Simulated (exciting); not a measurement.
Consider SnS, space group Fm-3m.

```xyz
2
Lattice="0.0000 2.9000 2.9000 2.9000 0.0000 2.9000 2.9000 2.9000 0.0000" Properties=species:S:1:pos:R:3 pbc="T T T"
Sn    2.9000    2.9000    2.9000
S     0.0000    0.0000    0.0000
```

Absorber: atom 2, with 6 Sn at 2.90 Å (octahedral, site symmetry m-3m). Method: exciting, all-electron LAPW+lo, LDA, exchange and screened direct term (singlet BSE), 4×4×4 shifted k points, 19 conduction bands, |G+q| up to 3 bohr⁻¹ (2.5 in the exchange term), full RPA screening with nempty = 41, Lorentzian half width 0.45 eV.

Predict the S L₂,₃ near-edge structure at this level.

Bound core exciton? Undecided on this mesh: the first bright state (over 5 % of the brightest) lies at -0.17 eV from the Kohn–Sham onset. Maxima (height): 2.9 eV (0.21), 10.5 eV (1.00) and 14.1 eV (0.93).

Energy from the Kohn–Sham onset, core level to the lowest empty state found on the meshes used; Im ε in relative units:

| E (eV) | Im ε |
| --- | --- |
| -2.0 | 0.02 |
| -1.5 | 0.03 |
| -1.0 | 0.04 |
| -0.5 | 0.08 |
| 0.0 | 0.14 |
| 0.5 | 0.16 |
| 1.0 | 0.18 |
| 1.5 | 0.19 |
| 2.0 | 0.19 |
| 2.5 | 0.20 |
| 3.0 | 0.21 |
| 3.5 | 0.18 |
| 4.0 | 0.17 |
| 4.5 | 0.17 |
| 5.0 | 0.17 |
| 5.5 | 0.20 |
| 6.0 | 0.24 |
| 6.5 | 0.28 |
| 7.0 | 0.32 |
| 7.5 | 0.39 |
| 8.0 | 0.50 |
| 8.5 | 0.61 |
| 9.0 | 0.73 |
| 9.5 | 0.85 |
| 10.0 | 0.94 |
| 10.5 | 1.00 |
| 11.0 | 0.96 |
| 11.5 | 0.87 |
| 12.0 | 0.79 |
| 12.5 | 0.75 |
| 13.0 | 0.78 |
| 13.5 | 0.84 |
| 14.0 | 0.92 |
| 14.5 | 0.89 |
| 15.0 | 0.86 |
| 15.5 | 0.85 |
| 16.0 | 0.82 |
| 16.5 | 0.81 |
| 17.0 | 0.80 |
| 17.5 | 0.78 |
| 18.0 | 0.78 |
| 18.5 | 0.70 |

Binding energies aren't converged on 64 k points, and fine structure above the first lines is partly noise of the mesh. Exchange and the short-range direct term aren't converged in the kernel cutoff. The zero comes from the shifted mesh, which comes near the band minimum without meeting it. The conduction states carry no spin here, so the exchange coupling to the spinor core hole is only partly held. The Kohn–Sham onset, 151 eV, is no photon energy (tabulated edge of the element: 162.5 eV): the scale needs a rigid shift. No quasiparticle correction widens the gap or stretches the bands. Vibrations and energy-dependent lifetimes are left out. The structure is a published determination, not relaxed.

Measured cost of this study's runs, whether or not they are used above (exciting, LDA, LAPW, SnS, 2 atoms, k-mesh 4×4×4), all on 4 MPI ranks of Arm Neoverse V1, shared host:

| run | empty bands | runs | wall time |
| --- | --- | --- | --- |
| SCF | – | 2 | 14 to 15 s each |
| core-level BSE | 19 | 1 | 14 min |

Each time is that of one step. Some steps read the files of earlier runs, which need not all be listed here.

[Banner, clock and machine lines of the logs are left out without a mark of their own.]

[Logs are printed without paths, hosts, clocks, repeated set-up lines and the standing remarks that a program may print on its own settings, such as how far it seeks lower states.]

[Hosts, paths, dates, database ids (printed as entryN), source tags and the programs' standing remarks are cut or masked in the printed files.]
